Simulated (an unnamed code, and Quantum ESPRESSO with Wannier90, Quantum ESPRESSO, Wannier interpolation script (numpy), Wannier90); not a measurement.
## Do two codes agree on the Hall response of ZrTi?

Aim: run one cell of ZrTi through two programs and see how far the Hall conductivities agree.

Program: unnamed code, and Quantum ESPRESSO with Wannier90. Level of theory: PBE, plane waves, spinors with spin–orbit coupling; Wannier interpolation. Results are calculated unless marked as measured.

Report form: the programs' logs are mostly left out.

### Step 1. The starting structure

The structure is hexagonal, space group P-6m2 (No. 187). Conventional cell: a = 3.109 Å, b = 3.109 Å, c = 4.920 Å, α = 90.00°, β = 90.00°, γ = 120.00°. Nearest to Zr lie 6 Ti at 3.05 Å and 6 Zr at 3.11 Å. Ti has 6 Zr at 3.05 Å and 6 Ti at 3.11 Å nearest. Farther neighbours are not listed.

As a file:

```cif
data_structure
_symmetry_space_group_name_H-M 'P-6m2'
_symmetry_Int_Tables_number 187
_cell_length_a 3.1090
_cell_length_b 3.1090
_cell_length_c 4.9205
_cell_angle_alpha 90.000
_cell_angle_beta 90.000
_cell_angle_gamma 120.000
_cell_volume 41.19
loop_
_atom_site_label
_atom_site_type_symbol
_atom_site_symmetry_multiplicity
_atom_site_Wyckoff_symbol
_atom_site_fract_x
_atom_site_fract_y
_atom_site_fract_z
_atom_site_occupancy
Zr1 Zr 1 a 0.00000 0.00000 0.00000 1
Ti1 Ti 1 d 0.33333 0.66667 0.50000 1
```

The cell is taken from the Materials Project. The cell comes from a database of computed structures and need not be a phase that has been made.

### Step 2. The state with spin–orbit coupling, the unnamed code

A spin Hall current needs spin–orbit coupling here, so the states are spinors from the start. The run fixes the density and the energy scale for the windows of the Wannier step. A path through the zone is solved too, as a test for the model.

The input, input.yaml:

```yaml
crystal:
  lattice:
    - [3.1089941869, 0.0, 0.0]
    - [-1.5544970934, 2.6924679461, 0.0]
    - [0.0, 0.0, 4.920467]
  atoms:
    - { symbol: Zr, position: [0.0, 0.0, 0.0] }
    - { symbol: Ti, position: [0.33333333, 0.66666667, 0.5] }
kpoints:
  mp_grid: { grid: [8, 8, 4] }
  band_path:
    path:
      - [0.0, 0.0, 0.0]
      - [0.5, 0.0, 0.0]
      - [0.3333333333, 0.3333333333, 0.0]
      - [0.0, 0.0, 0.0]
      - [0.0, 0.0, 0.5]
      - [0.5, 0.0, 0.5]
    npoints: 15
scf:
  occupations: { method: fermi_dirac, width: 0.05 }
  n_extra_bands: 30
  max_iter: 120
  lower_state_search: "off"
hamiltonian:
  xc: pbe
  pseudopotentials: { kind: paw_fr, paw: { folder: soft_1 } }
magnetization:
  noncollinear: true
  spin_orbit: true
output:
  write_bands: true
  eigenvalues: true
checkpoint:
  write: ck
```

The run is started by

```console
dft run input.yaml --threads 4 --pin off --max-ram 9216MiB --backend cpu --events-out ev --progress --plain --runs-dir out
```

It took 11 s on 4 threads of Arm Neoverse V1, shared host; peak memory 0.58 GiB; 42 s of CPU time.

Read from the output:

| Quantity | Value |
| --- | --- |
| Fermi energy | 13.48 eV |

The run, held to time reversal, converged; its Fermi energy lies at 13.48 eV on this program's zero.

### Step 3. The Wannier set

The dense sums are done on a tight-binding model made from this coarse mesh. The frozen window covers the Fermi energy, where the model has to be best; the outer window reaches high to give the trial orbitals states to project on.

Trial orbitals: Zr 5s, Zr 5p, Zr 4d, Ti 4s, Ti 4p and Ti 3d (36 spinor functions). The windows are counted from the Fermi energy of the run before: outer to 33.1 eV above it, frozen to 3.0 eV.

input.yaml, the sections that differ from step 2:

```yaml
kpoints:
  mp_grid: { grid: [8, 8, 4] }
checkpoint:
  read: ck
output:
  wannier:
    kmesh: [5, 5, 3]
    projections:
      - { species: Zr, l: s, shell: 5 }
      - { species: Zr, l: p, shell: 5 }
      - { species: Zr, l: d, shell: 4 }
      - { species: Ti, l: s, shell: 4 }
      - { species: Ti, l: p, shell: 4 }
      - { species: Ti, l: d, shell: 3 }
    seedname: w
    disentanglement: { window: [7.48, 46.59], frozen_window: [7.48, 16.48] }
# crystal, scf, hamiltonian, magnetization: as in step 2
```

Elapsed: 13 s, on 4 threads; peak memory 0.61 GiB.

The run wrote the overlaps, projections and energies for the next step.

### Step 4. Berry-phase sums

Now the model is summed over the zone. Several meshes show the convergence; the finer ones use the symmetry of the state to skip equivalent points.

A script picks the subspace from the projections, lowers the spread by a short descent, and takes spin and orbital operators from the orthonormalised projections. Pairs of states closer than 0.02 eV are damped in the spin and orbital sums (the key broadening serves the optics alone). Meshes are rounded to multiples of the Wannier mesh, and the results are averaged over the point group, which imposes its zeros and equalities. The tops of the windows are set anew from the energies on the Wannier mesh. The key l_leaves_out drops the listed p shells from the orbital operator. 

The input, berry.in:

```
seed = w
model = projections
fermi_energy = 13.48095
temperature = 300
threads = 4
electrons = 8
meshes = 30 30 18  60 60 36  90 90 54
reduce_mesh = true
outer_window = 7.48 46.11
frozen_window = 7.48 16.48
subspace_iterations = 15
spread_steps = 150
start = atomic
l_leaves_out = 2 5  # p shells of the metals
broadening = 0.1
plane = -0.5 -0.5 -0.0  1 0 0  0 1 0
plane_points = 61
node_window = 0.2
node_mesh = 14
bands_file = bands.tsv
path = 0 0 0  0.5 0 0  0.33333333 0.33333333 0  0 0 0  0 0 0.5  0.5 0 0.5
check_window = 1.5
```

The run is started by

```console
python berry.py berry.in
```

The job ended after 84 s (4 threads; peak memory 0.42 GiB).

Counting electrons on the dense mesh moves the Fermi energy by -27 meV from the typed one; the mesh and smearing of the self-consistent run and the miss of the model all enter. All sums of the script use the moved value.

The model follows the run's bands within 1.5 eV of the Fermi energy to 21 meV r.m.s. and 158 meV at worst, inside the 50 and 400 meV that were set as limits.

On the meshes from coarse to fine the spin Hall component z:xy at 300 K reads -166, -178 and -177 (hbar/e) S/cm. The last step changes it by under 1 %, so at the Fermi energy the sum has settled for this model.

T = 300 K, mesh [90, 90, 54]. Spin Hall conductivity against shift of the Fermi energy, zero at the neutral filling; values in (hbar/e) S/cm:

| shift of the Fermi energy (eV) | z:xy | x:yz | y:zx |
| --- | --- | --- | --- |
| -1.50 | 118 | 159 | 81.8 |
| -1.40 | 146 | 143 | 59.7 |
| -1.30 | 53 | 140 | 49.2 |
| -1.20 | -103 | 75.5 | -3.6 |
| -1.10 | -97.2 | 96.1 | 37.1 |
| -1.00 | -31.5 | 90.9 | 114 |
| -0.90 | 12.1 | 83.9 | 185 |
| -0.80 | -27.4 | 46.6 | 232 |
| -0.65 | -103 | -42.3 | 125 |
| -0.55 | -156 | -46.9 | 78.4 |
| -0.45 | -177 | -14.6 | 102 |
| -0.35 | -144 | 79.5 | 110 |
| -0.25 | -192 | -26.1 | -0.1 |
| -0.15 | -176 | -13.3 | 36.1 |
| -0.05 | -152 | 7.2 | 52.1 |
| 0.00 | -177 | 8.7 | 39.4 |
| 0.05 | -194 | 10.1 | -21.8 |
| 0.15 | -60.6 | -134 | -121 |
| 0.25 | -47.1 | -355 | -31.6 |
| 0.35 | -57 | -465 | 4.9 |
| 0.45 | -133 | -494 | -38.3 |
| 0.55 | -378 | -529 | -130 |
| 0.65 | -567 | -776 | -413 |
| 0.80 | -322 | -830 | -488 |
| 0.90 | -189 | -420 | -110 |
| 1.00 | -61.3 | -221 | -5.2 |
| 1.10 | 31.3 | -226 | -81 |
| 1.20 | 19.6 | -308 | -86.6 |
| 1.30 | 45.5 | -301 | -15.5 |
| 1.40 | 80 | -324 | -66.6 |
| 1.50 | 67 | -134 | 74.9 |

### Step 5. Self-consistent run, Quantum ESPRESSO

The second program starts from the same cell.

The input, scf.in:

```
&control
  calculation = 'scf', prefix = 'w', outdir = './tmp', pseudo_dir = './pseudo'
/
&system
  ibrav = 0, nat = 2, ntyp = 2
  ecutwfc = 71
  occupations = 'smearing', smearing = 'fd', degauss = 0.003675
  nbnd = 55
  noncolin = .true., lspinorb = .true.
/
&electrons
  conv_thr = 1e-09, mixing_beta = 0.4, mixing_mode = 'plain', electron_maxstep = 100
/
CELL_PARAMETERS angstrom
 3.10899419 0.00000000 0.00000000
 -1.55449709 2.69246795 0.00000000
 0.00000000 0.00000000 4.92046700
ATOMIC_SPECIES
 Zr 1.0 Zr.upf
 Ti 1.0 Ti.upf
ATOMIC_POSITIONS crystal
 Zr 0.00000000 0.00000000 0.00000000
 Ti 0.33333333 0.66666667 0.50000000
K_POINTS automatic
 8 8 4 0 0 0
```

The run is started by

```console
OMP_NUM_THREADS=1 mpirun -n 4 pw.x -nk 4 -in scf.in > scf.out
```

Numbers from this step:

```
Fermi energy : 13.62 eV
```

The run, held to time reversal, converged; its Fermi energy lies at 13.62 eV on this program's zero.

### Step 6. Non-self-consistent run

This interface needs every point of a uniform mesh, without symmetry, and many empty states for the outer window.

The input, nscf.in:

```
&control
  calculation = 'nscf', prefix = 'w', outdir = './tmp', pseudo_dir = './pseudo', verbosity = 'low'
/
&system
  ibrav = 0, nat = 2, ntyp = 2
  ecutwfc = 71
  occupations = 'smearing', smearing = 'fd', degauss = 0.003675
  nbnd = 90
  noncolin = .true., lspinorb = .true.
  nosym = .true., noinv = .true.
/
&electrons
  conv_thr = 1e-09, mixing_beta = 0.4, mixing_mode = 'plain', electron_maxstep = 100, diago_full_acc = .true.
/
CELL_PARAMETERS angstrom
 3.10899419 0.00000000 0.00000000
 -1.55449709 2.69246795 0.00000000
 0.00000000 0.00000000 4.92046700
ATOMIC_SPECIES
 Zr 1.0 Zr.upf
 Ti 1.0 Ti.upf
ATOMIC_POSITIONS crystal
 Zr 0.00000000 0.00000000 0.00000000
 Ti 0.33333333 0.66666667 0.50000000
K_POINTS crystal
75
 0.0000000000 0.0000000000 0.0000000000 0.01333333
 0.0000000000 0.0000000000 0.3333333333 0.01333333
 0.0000000000 0.0000000000 0.6666666667 0.01333333
 ... (the rest of the uniform mesh)
```

The run is started by

```console
OMP_NUM_THREADS=1 mpirun -n 4 pw.x -nk 4 -in nscf.in > nscf.out
```

### Step 7. The interface to Wannier90

Overlaps between neighbouring points give spreads and the position operator; the spin matrices serve the spin current.

The input, pw2wan.in:

```
&inputpp
  outdir = './tmp', prefix = 'w', seedname = 'w'
  write_mmn = .true., write_amn = .true., write_spn = .true., spn_formatted = .true.
/
```

The run is started by

```console
OMP_NUM_THREADS=1 mpirun -n 4 pw2wannier90.x -in pw2wan.in > pw2wannier90.out
```

### Step 8. Wannier90

The subspace is chosen for smoothness across the zone with the frozen states kept; with no localisation steps the functions are the projections of the trial orbitals on that subspace.

The input, w.win:

```
num_wann = 36
num_bands = 74
exclude_bands = 1-16
dis_win_max = 49.22
dis_froz_max = 16.62
dis_num_iter = 100
dis_conv_tol = 1e-7
dis_mix_ratio = 0.8
num_iter = 0
conv_tol = 1e-6
conv_window = 4
num_print_cycles = 50
guiding_centres = true
spinors = true
spn_formatted = true
write_u_matrices = true
begin projections
f=0.000000,0.000000,0.000000:s;p;d
f=0.333333,0.666667,0.500000:s;p;d
end projections
begin unit_cell_cart
ang
 3.10899419 0.00000000 0.00000000
 -1.55449709 2.69246795 0.00000000
 0.00000000 0.00000000 4.92046700
end unit_cell_cart
begin atoms_frac
Zr 0.00000000 0.00000000 0.00000000
Ti 0.33333333 0.66666667 0.50000000
end atoms_frac
mp_grid = 5 5 3
begin kpoints
 0.0000000000 0.0000000000 0.0000000000
 0.0000000000 0.0000000000 0.3333333333
 0.0000000000 0.0000000000 0.6666666667
 ... (the rest of the uniform mesh)
end kpoints
```

The run is started by

```console
OMP_NUM_THREADS=1 mpirun -n 4 wannier90.x w > wannier90.out
```

Wannier90's subspace iteration was stopped at its cap, which is common practice; the check of the interpolation is the first test of the model.

Numbers from this step:

```yaml
gauge_invariant_spread: 35.21 Å²
diagonal_spread: 0.05316 Å²
off_diagonal_spread: 24.78 Å²
total_spread: 60.05 Å²
```

Interpolated by postw90 (geninterp) along a path through the zone, the model misses the run's bands near the Fermi energy by 17 meV r.m.s. (105 meV at most).

### Step 9. Interpolation on dense meshes

The same sums are made on Wannier90's model.

A script takes Wannier90's subspace and gauge as they are, with no iterations of its own, and reads the exact spin matrices. Pairs of states closer than 0.02 eV are damped in the spin and orbital sums (the key broadening serves the optics alone). Meshes are rounded to multiples of the Wannier mesh, and the results are averaged over the point group, which imposes its zeros and equalities. 

The input, berry.in:

```
seed = w
model = wannier90
reduce_mesh = true
fermi_energy = 13.61555
temperature = 300
threads = 4
electrons = 8
meshes = 30 30 18  60 60 36  90 90 54
outer_window = 7.56 49.22
frozen_window = 7.56 16.62
broadening = 0.05
plane = -0.5 -0.5 -0.0  1 0 0  0 1 0
plane_points = 61
node_window = 0.2
node_mesh = 14
filled_bands = 8
```

The run is started by

```console
python berry.py berry.in
```

The job ended after 76 s (4 threads; peak memory 0.42 GiB).

Counting electrons on the dense mesh moves the Fermi energy by -21 meV from the typed one; the mesh and smearing of the self-consistent run and the miss of the model all enter. All sums of the script use the moved value.

The model follows the run's bands within 1.5 eV of the Fermi energy to 17 meV r.m.s. and 105 meV at worst, inside the 50 and 400 meV that were set as limits.

On the meshes from coarse to fine the spin Hall component z:xy at 300 K reads -197, -201 and -200 (hbar/e) S/cm. The last step changes it by under 1 %, so at the Fermi energy the sum has settled for this model.

### Step 10. Side by side

Potentials: PAW in the unnamed code, norm-conserving in Quantum ESPRESSO. Cutoffs 420 and 966 eV, self-consistent meshes 8×8×4 and 8×8×4, smearing 0.05 and 0.05 eV.

| quantity | unnamed code | Quantum ESPRESSO |
| --- | --- | --- |
| spin Hall conductivity ((hbar/e) S/cm) | -177 | -200 |
| miss along the path near the Fermi energy, r.m.s. (eV) | 0.02111 | 0.0171 |

The runs together, line x:yz. Table of spin Hall conductivity, x:yz by shift of the Fermi energy, zero at the neutral filling; values in (hbar/e) S/cm:

| shift of the Fermi energy (eV) | unnamed code | Quantum ESPRESSO |
| --- | --- | --- |
| -1.50 | 159 | 156 |
| -1.35 | 148 | 133 |
| -1.20 | 75.5 | 57.9 |
| -1.05 | 102 | 72.3 |
| -0.95 | 81.4 | 88.8 |
| -0.80 | 46.6 | 62.1 |
| -0.65 | -42.3 | -64.2 |
| -0.50 | -33.7 | -10.7 |
| -0.35 | 79.5 | 67.4 |
| -0.20 | -28.7 | -9.1 |
| -0.05 | 7.2 | -28.8 |
| 0.00 | 8.7 | -30.2 |
| 0.05 | 10.1 | -22.3 |
| 0.20 | -253 | -263 |
| 0.35 | -465 | -480 |
| 0.50 | -501 | -522 |
| 0.65 | -776 | -784 |
| 0.80 | -830 | -794 |
| 0.95 | -303 | -229 |
| 1.05 | -199 | -188 |
| 1.20 | -308 | -344 |
| 1.35 | -330 | -370 |
| 1.50 | -134 | -172 |

### Step 11. By hand

The volume an atom is 20.59 Å³, and its cube root, d = 2.74 Å, serves as a length scale. One conductance quantum over that length gives (e²/h)/d = 3.874×10⁻⁵ S / 2.74×10⁻⁸ cm = 1414 S/cm. The computed -200 (ħ/e) × S/cm is -0.14 of that. For a sample with a resistivity of 50 μΩ cm (σ = 2×10⁴ S/cm, a value assumed for the example) the spin Hall angle, θ = (2e/ħ) σ_s/σ, would be 2 × -200/20000 = -2 %; authors who leave out the factor 2 quote half of that.

### Step 12. Outcome

| Property | Result |
| --- | --- |
| spin Hall conductivity, the unnamed code | -177 (hbar/e) S/cm |
| spin Hall conductivity, Quantum ESPRESSO | -200 (hbar/e) S/cm |

The spin Hall conductivities, -177 and -200, differ by 12 % of the larger. Along the transition series the intrinsic spin Hall conductivity tends to be negative up to about seven s and d electrons an atom and positive beyond, following the sign of L·S. This crystal has 4, and its sign follows the trend. Over the scan the two curves (x:yz) lie furthest apart at a shift of 0.95 eV (-303 against -229), which is 8.1 % of the larger curve's peak. Both models are summed by one script on like meshes, so this tests the states and the Wannier functions, not the sum. The spin operators differ too: projected for the unnamed code, exact for Quantum ESPRESSO. Only the intrinsic part is computed; wherever there are carriers, scattering adds side-jump and skew parts of either sign. The cell comes from a database of computed structures and need not be a phase that has been made.

[Logs and program files are shortened in this print: banners, set-up blocks, solver, clock and traceback lines can be left out without a mark of their own.]

[Logs are printed without paths, hosts, clocks, repeated set-up lines and the standing remarks that a program may print on its own settings, such as how far it seeks lower states.]

[Hosts, paths, dates, database ids (printed as entryN), source tags and the programs' standing remarks are cut or masked in the printed files.]

[Where a cell is said to come from a database of computed structures, the database is the Materials Project.]

[Lattice constants of own cells that a recipe calls measured were typed without a cited source.]

[This study's Quantum ESPRESSO runs used version 7.5.]
